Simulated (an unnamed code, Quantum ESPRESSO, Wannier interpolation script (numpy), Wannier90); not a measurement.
# OsRu: intrinsic spin Hall effect, part 3 of 3

How well does OsRu turn a charge current into a spin current?

Quantum ESPRESSO and Wannier90; PBE, plane waves, spinors with spin–orbit coupling; Wannier interpolation.

So far. Step 8 (Berry-phase sums): The model follows the run's bands within 1.5 eV of the Fermi energy to 30 meV r.m.s. and 214 meV at worst, inside the 50 and 400 meV that were set as limits. Step 8 (Berry-phase sums): On the meshes from coarse to fine the spin Hall component z:xy at 300 K reads -213, -122 and -161 (hbar/e) S/cm. The last step changes it by about 24 %, so the sum is not converged.

## Step 9: Spin Hall conductivity by postw90

Level of this step: PBE plane-wave DFT on spinors with spin-orbit coupling, PseudoDojo norm-conserving fully relativistic potentials; Wannier interpolation, rigid bands, intrinsic parts (Wannier90).

postw90 gives one component by its own formula, as a check of size and sign.

Input file w.win:

```
(the same file with)
berry = true
berry_task = shc
shc_method = qiao
berry_kmesh = 18 18 9
shc_alpha = 3
shc_beta = 1
shc_gamma = 2
kubo_adpt_smr = false
kubo_smr_fixed_en_width = 0.1
fermi_energy_min = 23.9633
fermi_energy_max = 25.9633
fermi_energy_step = 0.1
```

On the command line:

```console
$ OMP_NUM_THREADS=1 mpirun -n 2 postw90.x w > shc.out
```

The log of the run:

```text
[excerpt: banners, tables of k-points and intermediate centres left out]
                                    SYSTEM
                                    ------
                              Lattice Vectors (Ang)
                    a_1     2.727010   0.000000   0.000000
                    a_2    -1.363505   2.361660   0.000000
                    a_3     0.000000   0.000000   4.300320
                   Unit Cell Volume:      27.69523  (Ang^3)
                        Reciprocal-Space Vectors (Ang^-1)
                    b_1     2.304056   1.330247  -0.000000
                    b_2     0.000000   2.660495   0.000000
                    b_3     0.000000  -0.000000   1.461097
 *----------------------------------------------------------------------------*
 |   Site       Fractional Coordinate          Cartesian Coordinate (Ang)     |
 +----------------------------------------------------------------------------+
 | ru   1   0.33333   0.66667   0.00000   |   -0.00000   1.57444   0.00000    |
 | os   1   0.66667   0.33333   0.50000   |    1.36351   0.78722   2.15016    |
 *----------------------------------------------------------------------------*
 *-------------------------------- POSTW90 -----------------------------------*
 |  Number of Wannier Functions               :                36             |
 |  Number of electrons per state             :                 1             |
 |  Scissor shift applied to conduction bands :             0.000             |
 |  Number of valence bands                   :       not defined             |
 |  Fermi energy     :      21 steps from   23.963 to   25.963 eV             |
 |  Output verbosity (1=low, 5=high)          :                 1             |
 |  Timing Level (1=low, 5=high)              :                 1             |
[... cut ...]
 +----------------------------------------------------------------------------+
 | Completeness relation is fully satisfied [Eq. (B1), PRB 56, 12847 (1997)]  |
 +----------------------------------------------------------------------------+
 |                  b_k Vectors (Ang^-1) and Weights (Ang^2)                  |
 |                  ----------------------------------------                  |
 |            No.         b_k(x)      b_k(y)      b_k(z)        w_b           |
 |            ---        --------------------------------     --------        |
 +----------------------------------------------------------------------------+
 |                           b_k Directions (Ang^-1)                          |
 |                           -----------------------                          |
 |            No.           x           y           z                         |
 |            ---        --------------------------------                     |
 +----------------------------------------------------------------------------+
 Reading restart information from file w.chk :
 written on   at 20:32:29 ... done
 Reading overlaps from w.mmn in get_AA_R
 Reading spin matrices from w.spn in get_SS_R : Created
 Reading spin matrices from w.spn in get_SHC_R : Created
 Reading overlaps from w.mmn in get_SHC_R
 Properties calculated in module  b e r r y
   * Spin Hall Conductivity
     Qiao's SHC (Phys.Rev.B 98.214402)
     Fermi energy scan
 Calculation started
   k-points       wall      diff
 Interpolation grid: 18 18 9
 Using fixed smearing
       fixed smearing width    0.100 eV
 Output data files related to Spin Hall conductivity:
   * w-shc-fermiscan.dat
 All done: postw90 exiting
```

T = 0 K, mesh [18, 18, 9]. Spin Hall conductivity, y:zx against shift of the Fermi energy, zero at the Fermi energy typed for the model:

```tsv
shift of the Fermi energy (eV)	spin Hall conductivity, y:zx ((hbar/e) S/cm)
-1.000	-791
-0.900	-74.1
-0.800	-549
-0.700	155
-0.600	-134
-0.500	-645
-0.400	-310
-0.300	-135
-0.200	91.2
-0.100	158
0.000	206
0.100	-518
0.200	179
0.300	-104
0.400	-263
0.500	-100
0.600	-172
0.700	-510
0.800	-228
0.900	-403
1.000	-291
```

The scan is centred on the Fermi energy typed for the model. At zero temperature and on this coarse mesh it is a rough check: at zero shift it gives 206, and the dense sum at 300 K gave -306 for this component, at a Fermi energy moved by -78 meV. The two also damp close pairs of states differently (0.1 and 0.02 eV), which matters where spin–orbit splittings are that small.

## Step 10: Outcome

| Item | Value |
| --- | --- |
| spin Hall conductivity z:xy (spin:current,field) at 300 K | -161 (hbar/e) S/cm |
| orbital Hall conductivity z:xy at 300 K, atom-centred L of all projected shells | 5524 (hbar/e) S/cm |
| Wannier functions | 36, miss along the path 30 meV r.m.s. near the Fermi energy |

The spin Hall conductivity z:xy is -161 (hbar/e) S/cm (in doubt, see below). Within ±1.0 eV this spin Hall component is largest in size, about -416, with the Fermi energy shifted by -0.55 eV, and it changes sign in that range; away from zero shift the mesh wasn't checked. The largest component of the tensor is another one, x:zy with 306 on the last mesh and 163 on the one before. In doubt: the spin Hall value (not converged in the mesh). The curvature on the map reaches about 53 Å². Only the intrinsic part is computed; wherever there are carriers, scattering adds side-jump and skew parts of either sign. The cell comes from a database of computed structures and need not be a phase that has been made.

[Logs and program files are shortened in this print: banners, set-up blocks, solver, clock and traceback lines can be left out without a mark of their own.]

[Logs are printed without paths, hosts, clocks, repeated set-up lines and the standing remarks that a program may print on its own settings, such as how far it seeks lower states.]

[Hosts, paths, dates, database ids (printed as entryN), source tags and the programs' standing remarks are cut or masked in the printed files.]

[Where a cell is said to come from a database of computed structures, the database is the Materials Project.]

[Lattice constants of own cells that a recipe calls measured were typed without a cited source.]

[This study's Quantum ESPRESSO runs used version 7.5.]
